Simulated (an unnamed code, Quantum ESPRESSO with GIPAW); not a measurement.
## NaCSN: from the crystal structure to its NMR spectrum

What would the 13C NMR spectrum of NaCSN look like, and which site gives which line?

Method: DFT, PBEsol, plane-wave PAW (pslibrary 1.0.0 recipes), scalar-relativistic, GIPAW; a patched development version of the program, in Quantum ESPRESSO with GIPAW 8.0dev (patched build).

## Step 1: The starting structure

Symmetry: Pnma, No. 62, orthorhombic system. Conventional cell: a = 13.276 Å, b = 4.035 Å, c = 5.601 Å, α = 90.00°, β = 90.00°, γ = 90.00°. Nearest to S lie 1 C at 1.63 Å and 3 Na at 2.93 to 2.94 Å. Nearest to Na lie 3 N at 2.42 to 2.54 Å and 3 S at 2.93 to 2.94 Å and 2 C at 3.17 Å. Nearest to N lie 1 C at 1.19 Å and 3 Na at 2.42 to 2.54 Å. Nearest to C lie 1 N at 1.19 Å and 1 S at 1.63 Å and 2 Na at 3.17 Å. Farther neighbours and most contacts between anions are not listed.

Structure file:

```cif
data_structure
_symmetry_space_group_name_H-M 'P 1'
_symmetry_Int_Tables_number 1
_cell_length_a 13.2760
_cell_length_b 4.0350
_cell_length_c 5.6010
_cell_angle_alpha 90.000
_cell_angle_beta 90.000
_cell_angle_gamma 90.000
_cell_volume 300.04
loop_
_atom_site_label
_atom_site_type_symbol
_atom_site_fract_x
_atom_site_fract_y
_atom_site_fract_z
_atom_site_occupancy
S1 S 0.31292 0.75000 0.61912 1
S2 S 0.81292 0.75000 0.88088 1
S3 S 0.68708 0.25000 0.38088 1
S4 S 0.18708 0.25000 0.11912 1
Na5 Na 0.10402 0.75000 0.44373 1
Na6 Na 0.60402 0.75000 0.05627 1
Na7 Na 0.89598 0.25000 0.55627 1
Na8 Na 0.39598 0.25000 0.94373 1
N9 N 0.43310 0.75000 0.20399 1
N10 N 0.93310 0.75000 0.29601 1
N11 N 0.56690 0.25000 0.79601 1
N12 N 0.06690 0.25000 0.70399 1
C13 C 0.38307 0.75000 0.38013 1
C14 C 0.88307 0.75000 0.11987 1
C15 C 0.61693 0.25000 0.61987 1
C16 C 0.11693 0.25000 0.88013 1
```

The cell is an entry of the Crystallography Open Database; it need not be the form that is stable at ambient conditions.

This structure had its atoms relaxed beforehand (DFT, PBEsol, plane-wave PAW (pslibrary 1.0.0 recipes), Quantum ESPRESSO with GIPAW), starting from the database entry, since shieldings follow bond lengths closely.

## Step 2: The SCF step

The shielding is a linear response of the occupied states, which this run provides. It is converged far beyond what an energy needs, since the response uses the wavefunctions themselves. No empty states are asked for: the response is solved without them. The mesh has a spacing of 0.38 Å⁻¹ at most. The PAW files were made with ld1.x from the pslibrary 1.0.0 recipes, with GIPAW reconstruction switched on.

Contents of run_scf.py:

```python
from ase import Atoms
from ase.calculators.espresso import Espresso, EspressoProfile

atoms = Atoms(
    ['S', 'S', 'S', 'S', 'Na', 'Na', 'Na', 'Na', 'N', 'N', 'N', 'N', 'C', 'C', 'C', 'C'],
    cell=[
        [13.27600000, 0.00000000, 0.00000000],
        [0.00000000, 4.03500000, 0.00000000],
        [0.00000000, 0.00000000, 5.60100000],
    ],
    scaled_positions=[
        [0.31292258, 0.75000000, 0.61911650],
        [0.81292258, 0.75000000, 0.88088350],
        [0.68707742, 0.25000000, 0.38088350],
        [0.18707742, 0.25000000, 0.11911650],
        [0.10402140, 0.75000000, 0.44372763],
        [0.60402140, 0.75000000, 0.05627237],
        [0.89597860, 0.25000000, 0.55627237],
        [0.39597860, 0.25000000, 0.94372763],
        [0.43310200, 0.75000000, 0.20399368],
        [0.93310200, 0.75000000, 0.29600632],
        [0.56689800, 0.25000000, 0.79600632],
        [0.06689800, 0.25000000, 0.70399368],
        [0.38307118, 0.75000000, 0.38013378],
        [0.88307118, 0.75000000, 0.11986622],
        [0.61692882, 0.25000000, 0.61986622],
        [0.11692882, 0.25000000, 0.88013378],
    ],
    pbc=True,
)
atoms.calc = Espresso(
    profile=EspressoProfile(command='mpirun -np 4 pw.x -nk 4', pseudo_dir='./'),
    pseudopotentials={
        'S': 'S.pbesol-n-kjpaw_psl.1.0.0-gipaw.UPF',
        'Na': 'Na.pbesol-spn-kjpaw_psl.1.0.0-gipaw.UPF',
        'N': 'N.pbesol-n-kjpaw_psl.1.0.0-gipaw.UPF',
        'C': 'C.pbesol-n-kjpaw_psl.1.0.0-gipaw.UPF',
    },
    input_data={
        'control': {'calculation': 'scf', 'prefix': 'x', 'outdir': './tmp/'},
        'system': {'ecutwfc': 75, 'ecutrho': 450, 'nbnd': 48},
        'electrons': {'conv_thr': 1.0e-10, 'mixing_beta': 0.7, 'electron_maxstep': 100},
    },
    kpts=(2, 5, 3),
    koffset=(0, 0, 0),
)
print('energy', atoms.get_potential_energy(), 'eV')
```

ASE writes espresso.pwi from it and starts pw.x, whose log goes to espresso.pwo.

Launch:

```bash
$ python run_scf.py
```

The program printed:

```text
Warning: card &CELL ignored
Warning: card &FCP ignored
Warning: card &RISM ignored
[...]
as large as its charge; the limit is 4.5
     Functions over the limit replaced by smooth ones with the moment of the charge, as mend_augmentation asks: 2
     This moves results (see INPUT_PW). Waves and levels in the save fit builds from 8.0dev_s219 on
     using ibrav=0 with symmetry is DISCOURAGED, use correct ibrav instead

     bravais-lattice index     =            0
     lattice parameter (alat)  =      25.0880  a.u.
     unit-cell volume          =    2024.7572 (a.u.)^3
     number of atoms/cell      =           16
     number of atomic types    =            4
     number of electrons       =        96.00
     number of Kohn-Sham states=           48
     kinetic-energy cutoff     =      75.0000  Ry
     charge density cutoff     =     450.0000  Ry
     scf convergence threshold =      1.0E-10
     mixing beta               =       0.7000
     number of iterations used =            8  plain     mixing
     Exchange-correlation= SLA-PW-PSX-PSC
                           (   1   4  10   8   0   0   0)
[...]
S                 6.00    32.06000     S ( 1.00)
     Na                9.00    22.98977     Na( 1.00)
     N                 5.00    14.00700     N ( 1.00)
     C                 4.00    12.01100     C ( 1.00)

      8 Sym. Ops., with inversion, found ( 6 have fractional translation)
[...]
number of k points=    12
[...]
Dense  grid:   326249 G-vectors     FFT dimensions: ( 180,  54,  72)

     Smooth grid:   177419 G-vectors     FFT dimensions: ( 144,  48,  60)

     Initial potential from superposition of free atoms

     starting charge      95.9740, renormalised to      96.0000
     Starting wfcs are   68 randomized atomic wfcs

     Self-consistent Calculation

     iteration #  1     ecut=    75.00 Ry     beta= 0.70
     Davidson diagonalization with overlap
     ethr =  1.00E-02,  avg # of iterations =  2.0

     total energy              =    -876.67431684 Ry
     estimated scf accuracy    <       2.28409136 Ry

     iteration #  2     ecut=    75.00 Ry     beta= 0.70
     Davidson diagonalization with overlap
     ethr =  2.38E-03,  avg # of iterations =  7.6

     total energy              =    -876.78924288 Ry
     estimated scf accuracy    <       6.25208457 Ry

     iteration #  3     ecut=    75.00 Ry     beta= 0.70
     Davidson diagonalization with overlap
     ethr =  2.38E-03,  avg # of iterations =  4.0

     total energy              =    -877.77539425 Ry
     estimated scf accuracy    <       0.09285113 Ry

[...]
total energy              =    -877.85148881 Ry
[...]
iteration # 23     ecut=    75.00 Ry     beta= 0.70
     Davidson diagonalization with overlap
     ethr =  1.47E-13,  avg # of iterations =  2.0

     total energy              =    -877.85148881 Ry
     estimated scf accuracy    <          1.3E-10 Ry

     iteration # 24     ecut=    75.00 Ry     beta= 0.70
     Davidson diagonalization with overlap
     ethr =  1.31E-13,  avg # of iterations =  2.0

     End of self-consistent calculation
     [one-electron energies left out]

!    total energy              =    -877.85148881 Ry
     total all-electron energy =     -5225.311636 Ry
     estimated scf accuracy    <          2.9E-11 Ry

     The total energy is the sum of the following terms:
     one-electron contribution =    -406.73958270 Ry
     hartree contribution      =     239.06240335 Ry
     xc contribution           =    -118.24292454 Ry
     ewald contribution        =    -301.29980284 Ry
     one-center paw contrib.   =    -290.63158208 Ry

     convergence has been achieved in  24 iterations
[...]
JOB DONE.
```

Elapsed: 4 min, on 4 MPI ranks of AMD EPYC 7R43, shared host; peak memory 2.3 GiB.

It converged in 24 cycles to an estimated accuracy of 3e-11 Ry, on 12 irreducible k-points.

## Step 3: Magnetic response

The job finds the current that a weak uniform field induces (applied as a long wave, q_gipaw) and the field that this current makes at each nucleus. On atoms with p or d valence electrons much of the paramagnetic part arises close to the nucleus, where the PAW partial waves rebuild the true states. pawproj makes the reconstruction use the PAW data sets' own projectors.

Contents of nmr.in:

```
&inputgipaw
  job = 'nmr'
  prefix = 'x'
  tmp_dir = './tmp/'
  restart_mode = 'from_scratch'
  verbosity = 'low'
  q_gipaw = 0.01
  spline_ps = .true.
  conv_threshold = 1.0d-11
  use_nmr_macroscopic_shape = .false.
  pawproj(1) = .true.
  pawproj(2) = .true.
  pawproj(3) = .true.
  pawproj(4) = .true.
/
```

Launch:

```bash
$ mpirun -np 4 gipaw.x -in nmr.in > nmr.out
```

The program printed:

```text
[banner, memory and clock lines left out]
[a note of our patched build left out]

     Parallelizing q-star over 1 images

     IMPORTANT: XC functional enforced from input :
     Exchange-correlation= PBESOL
                           (   1   4  10   8   0   0   0)
     Any further DFT definition will be discarded
     Please, verify this is what you really want

     In N.pbesol-n-kjpaw_psl.1.0.0-gipaw.UPF the largest augmentation function (projectors 1 and 4, L = 1) is 9.4 times
     as large as its charge; the limit is 4.5
     Functions over the limit replaced by smooth ones with the moment of the charge, as in the saved run: 2

[...]
alpha_pv=     99.5092 eV

     spline_ps is .false., expect some extrapolation errors

     q-space interpolation up to    90.00 Rydberg

     GIPAW job: nmr
     NMR macroscopic correction: no
[...]
Computing the magnetic susceptibility     isolve=0    ethr=  0.1000E-10
     Starting from scratch
     k-point #    1 of    12      pool #  1    cpu time:       3.9
[...]
End of magnetic susceptibility calculation

     f-sum rule (1st term):
           -86.5384          0.0000          0.0000
             0.0000        -86.5304          0.0000
             0.0000          0.0000        -86.5295

     f-sum rule (2nd term):
            -2.5311          0.0000          0.0000
             0.0000         -2.5544          0.0000
             0.0000          0.0000         -2.4960

     f-sum rule (should be   -89.0621):
           -89.0695          0.0000          0.0000
             0.0000        -89.0848          0.0000
             0.0000          0.0000        -89.0255

[... susceptibilities left out ...]
     Contributions to the NMR chemical shifts: -------------------------------

     Macroscopic shape contribution in ppm:                    0.00
             0.0000          0.0000          0.0000
             0.0000          0.0000          0.0000
             0.0000          0.0000          0.0000

     Core contribution in ppm:

     Atom  1  S   pos: (  0.312923  0.227949  0.261199)  core sigma:         978.84
     Atom  2  S   pos: (  0.812923  0.227949  0.371635)  core sigma:         978.84
     Atom  3  S   pos: (  0.687077  0.075983  0.160691)  core sigma:         978.84
     Atom  4  S   pos: (  0.187077  0.075983  0.050254)  core sigma:         978.84
     Atom  5  Na  pos: (  0.104021  0.227949  0.187204)  core sigma:         376.66
     Atom  6  Na  pos: (  0.604021  0.227949  0.023741)  core sigma:         376.66
     Atom  7  Na  pos: (  0.895979  0.075983  0.234685)  core sigma:         376.66
     Atom  8  Na  pos: (  0.395979  0.075983  0.398148)  core sigma:         376.66
     Atom  9  N   pos: (  0.433102  0.227949  0.086063)  core sigma:         235.22
     Atom 10  N   pos: (  0.933102  0.227949  0.124882)  core sigma:         235.22
     Atom 11  N   pos: (  0.566898  0.075983  0.335826)  core sigma:         235.22
     Atom 12  N   pos: (  0.066898  0.075983  0.297007)  core sigma:         235.22
     Atom 13  C   pos: (  0.383071  0.227949  0.160374)  core sigma:         199.99
     Atom 14  C   pos: (  0.883071  0.227949  0.050570)  core sigma:         199.99
     Atom 15  C   pos: (  0.616929  0.075983  0.261515)  core sigma:         199.99
     Atom 16  C   pos: (  0.116929  0.075983  0.371319)  core sigma:         199.99

     Bare contribution in ppm:

     Atom  1  S   pos: (  0.312923  0.227949  0.261199)  bare sigma:          44.14
[...]
Atom  2  S   pos: (  0.812923  0.227949  0.371635)  bare sigma:          44.14
[...]
Atom  3  S   pos: (  0.687077  0.075983  0.160691)  bare sigma:          44.14
[...]
Atom  4  S   pos: (  0.187077  0.075983  0.050254)  bare sigma:          44.14
[...]
Atom  5  Na  pos: (  0.104021  0.227949  0.187204)  bare sigma:         126.45
[...]
Atom  6  Na  pos: (  0.604021  0.227949  0.023741)  bare sigma:         126.45
[...]
Atom  7  Na  pos: (  0.895979  0.075983  0.234685)  bare sigma:         126.45
[...]
Atom  8  Na  pos: (  0.395979  0.075983  0.398148)  bare sigma:         126.45
[...]
Atom  9  N   pos: (  0.433102  0.227949  0.086063)  bare sigma:         -30.13
[...]
Atom 10  N   pos: (  0.933102  0.227949  0.124882)  bare sigma:         -30.13
[...]
Atom 11  N   pos: (  0.566898  0.075983  0.335826)  bare sigma:         -30.13
[...]
Atom 12  N   pos: (  0.066898  0.075983  0.297007)  bare sigma:         -30.13
[...]
Atom 13  C   pos: (  0.383071  0.227949  0.160374)  bare sigma:         -63.37
[...]
Atom 14  C   pos: (  0.883071  0.227949  0.050570)  bare sigma:         -63.37
[...]
Atom 15  C   pos: (  0.616929  0.075983  0.261515)  bare sigma:         -63.37
[...]
Atom 16  C   pos: (  0.116929  0.075983  0.371319)  bare sigma:         -63.37
[...]
Diamagnetic contribution in ppm:

     Atom  1  S   pos: (  0.312923  0.227949  0.261199)  dia sigma:          -5.39
[...]
Atom  1  S   pos: (  0.312923  0.227949  0.261199)  para_oo sigma:          -4.40
[...]
Atom  2  S   pos: (  0.812923  0.227949  0.371635)  para_oo sigma:          -4.40
[...]
Atom  3  S   pos: (  0.687077  0.075983  0.160691)  para_oo sigma:          -4.40
[...]
Atom  4  S   pos: (  0.187077  0.075983  0.050254)  para_oo sigma:          -4.40
[...]
Atom  5  Na  pos: (  0.104021  0.227949  0.187204)  para_oo sigma:          -1.93
[...]
Atom  6  Na  pos: (  0.604021  0.227949  0.023741)  para_oo sigma:          -1.93
[...]
Atom  7  Na  pos: (  0.895979  0.075983  0.234685)  para_oo sigma:          -1.93
[...]
Atom  8  Na  pos: (  0.395979  0.075983  0.398148)  para_oo sigma:          -1.93
[...]
Atom  9  N   pos: (  0.433102  0.227949  0.086063)  para_oo sigma:          -1.94
[...]
Atom 10  N   pos: (  0.933102  0.227949  0.124882)  para_oo sigma:          -1.94
[...]
Atom 11  N   pos: (  0.566898  0.075983  0.335826)  para_oo sigma:          -1.94
[...]
Atom 12  N   pos: (  0.066898  0.075983  0.297007)  para_oo sigma:          -1.94
[...]
Atom 13  C   pos: (  0.383071  0.227949  0.160374)  para_oo sigma:          -1.24
[...]
Atom 14  C   pos: (  0.883071  0.227949  0.050570)  para_oo sigma:          -1.24
[...]
Atom 15  C   pos: (  0.616929  0.075983  0.261515)  para_oo sigma:          -1.24
[...]
Atom 16  C   pos: (  0.116929  0.075983  0.371319)  para_oo sigma:          -1.24
[...]
Paramagnetic US L_R Q_R contribution in ppm:

     Atom  1  S   pos: (  0.312923  0.227949  0.261199)  para_lq sigma:         113.26
[...]
Atom  2  S   pos: (  0.812923  0.227949  0.371635)  para_lq sigma:         113.26
[...]
Atom  3  S   pos: (  0.687077  0.075983  0.160691)  para_lq sigma:         113.26
[...]
Atom  4  S   pos: (  0.187077  0.075983  0.050254)  para_lq sigma:         113.26
[...]
Atom  5  Na  pos: (  0.104021  0.227949  0.187204)  para_lq sigma:        -659.27
[...]
Atom  6  Na  pos: (  0.604021  0.227949  0.023741)  para_lq sigma:        -659.27
[...]
Atom  7  Na  pos: (  0.895979  0.075983  0.234685)  para_lq sigma:        -659.27
[...]
Atom  8  Na  pos: (  0.395979  0.075983  0.398148)  para_lq sigma:        -659.27
[...]
Atom  9  N   pos: (  0.433102  0.227949  0.086063)  para_lq sigma:         -55.18
[...]
Atom 10  N   pos: (  0.933102  0.227949  0.124882)  para_lq sigma:         -55.18
[...]
Atom 11  N   pos: (  0.566898  0.075983  0.335826)  para_lq sigma:         -55.18
[...]
Atom 12  N   pos: (  0.066898  0.075983  0.297007)  para_lq sigma:         -55.18
[...]
Atom 13  C   pos: (  0.383071  0.227949  0.160374)  para_lq sigma:         -27.03
[...]
Atom 14  C   pos: (  0.883071  0.227949  0.050570)  para_lq sigma:         -27.03
[...]
Atom 15  C   pos: (  0.616929  0.075983  0.261515)  para_lq sigma:         -27.03
[...]
Atom 16  C   pos: (  0.116929  0.075983  0.371319)  para_lq sigma:         -27.03
[...]
Total NMR chemical shifts in ppm: ---------------------------------------
     (adopting the Simpson convention for anisotropy and asymmetry)-----------

     Atom  1  S   pos: (  0.312923  0.227949  0.261199)  Total sigma:         688.17
           680.0614         -0.0000       -163.3008
            -0.0000        565.5233          0.0000
          -171.6345          0.0000        818.9252

     S       1    anisotropy:    363.92    eta:    0.0110
[...]
Atom  2  S   pos: (  0.812923  0.227949  0.371635)  Total sigma:         688.17
[... its tensor is left out ...]
     Atom  3  S   pos: (  0.687077  0.075983  0.160691)  Total sigma:         688.17
[... its tensor is left out ...]
     Atom  4  S   pos: (  0.187077  0.075983  0.050254)  Total sigma:         688.17
[... its tensor is left out ...]
     Atom  5  Na  pos: (  0.104021  0.227949  0.187204)  Total sigma:         544.15
           552.2810          0.0000          0.3615
            -0.0000        546.8932         -0.0000
            -6.7415         -0.0000        533.2736

     Na      5    anisotropy:    -17.10    eta:    0.5185
[...]
Atom  6  Na  pos: (  0.604021  0.227949  0.023741)  Total sigma:         544.15
[... its tensor is left out ...]
     Atom  7  Na  pos: (  0.895979  0.075983  0.234685)  Total sigma:         544.15
[... its tensor is left out ...]
     Atom  8  Na  pos: (  0.395979  0.075983  0.398148)  Total sigma:         544.15
[... its tensor is left out ...]
     Atom  9  N   pos: (  0.433102  0.227949  0.086063)  Total sigma:          21.74
            21.9038         -0.0000       -200.4356
            -0.0000       -129.7885          0.0000
          -195.3903          0.0000        173.1174

     N       9    anisotropy:    431.44    eta:    0.0537
[...]
Atom 10  N   pos: (  0.933102  0.227949  0.124882)  Total sigma:          21.74
[... its tensor is left out ...]
     Atom 11  N   pos: (  0.566898  0.075983  0.335826)  Total sigma:          21.74
[... its tensor is left out ...]
     Atom 12  N   pos: (  0.066898  0.075983  0.297007)  Total sigma:          21.74
[... its tensor is left out ...]
     Atom 13  C   pos: (  0.383071  0.227949  0.160374)  Total sigma:          18.66
            11.4718          0.0000       -171.5382
             0.0000       -101.9736          0.0000
          -171.4774         -0.0000        146.4719

     C      13    anisotropy:    366.94    eta:    0.0138
[...]
Atom 14  C   pos: (  0.883071  0.227949  0.050570)  Total sigma:          18.66
[... its tensor is left out ...]
     Atom 15  C   pos: (  0.616929  0.075983  0.261515)  Total sigma:          18.66
[... its tensor is left out ...]
     Atom 16  C   pos: (  0.116929  0.075983  0.371319)  Total sigma:          18.66
[... its tensor is left out ...]
```

The job ended after 32 min (4 MPI ranks; peak memory 1.3 GiB).

The f-sum rule is met to 0.037 of 89.1 (0.04 %). Converged shieldings require that this miss be small, but a small miss does not prove them. This build smooths some augmentation functions of the files as it reads them, which, it says, moves results; by how much was not measured here.

From the symmetric part of each tensor, with principal values σ11 ≤ σ22 ≤ σ33: σ_iso is their mean, the span is σ33 − σ11 and the skew 3(σ_iso − σ22)/span. (gipaw.x prints an anisotropy in another convention.)

| site | atom no. | atoms in cell | σ_iso (ppm) | span (ppm) | skew |
| --- | --- | --- | --- | --- | --- |
| S | 1 | 4 | 688.2 | 365.3 | 0.99 |
| Na | 5 | 4 | 544.1 | 20.0 | -0.41 |
| N | 9 | 4 | 21.7 | 439.2 | 0.93 |
| C | 13 | 4 | 18.7 | 368.6 | 0.98 |

The macroscopic shape term is switched off. For a spherical sample the valence susceptibility of this run would add about 8 ppm to every site, a rough estimate, since the susceptibility converges slowly and lacks part of the PAW terms. Differences within the crystal don't depend on it, but shieldings of different compounds can't be compared to better than a few ppm without it.

In this run the largest span is that of N (site symmetry m), with principal values -129.8, -114.4 and 309.4 ppm. On S the most shielded direction lies along its short bond to C: a field along the bond can't mix the bonding orbital with those across it, so the paramagnetic term is smallest there. On N the most shielded direction lies along its short bond to C: a field along the bond can't mix the bonding orbital with those across it, so the paramagnetic term is smallest there.

How the isotropic values are made up (ppm). The core part is that of the free atom's core; bare is the current of the smooth valence states; the last two are what the PAW spheres add to the diamagnetic and the paramagnetic current:

| site | core | bare | reconstruction, dia | reconstruction, para |
| --- | --- | --- | --- | --- |
| S | 978.8 | 44.1 | -5.4 | -329.4 |
| Na | 376.7 | 126.4 | 108.1 | -67.1 |
| N | 235.2 | -30.1 | 6.3 | -189.6 |
| C | 200.0 | -63.4 | 4.7 | -122.6 |

[end of part 1 of 2]

[Banner, clock, file and message-heading lines were taken out of the pw.x and gipaw.x logs.]

[Logs are printed without paths, hosts, clocks, repeated set-up lines and the standing remarks that a program may print on its own settings, such as how far it seeks lower states.]

[Hosts, paths, dates, database ids (printed as entryN), source tags and the programs' standing remarks are cut or masked in the printed files.]

[Where no reference line passes its bar on scatter, no shift is given, so a measured shift of this compound may stand uncompared.]
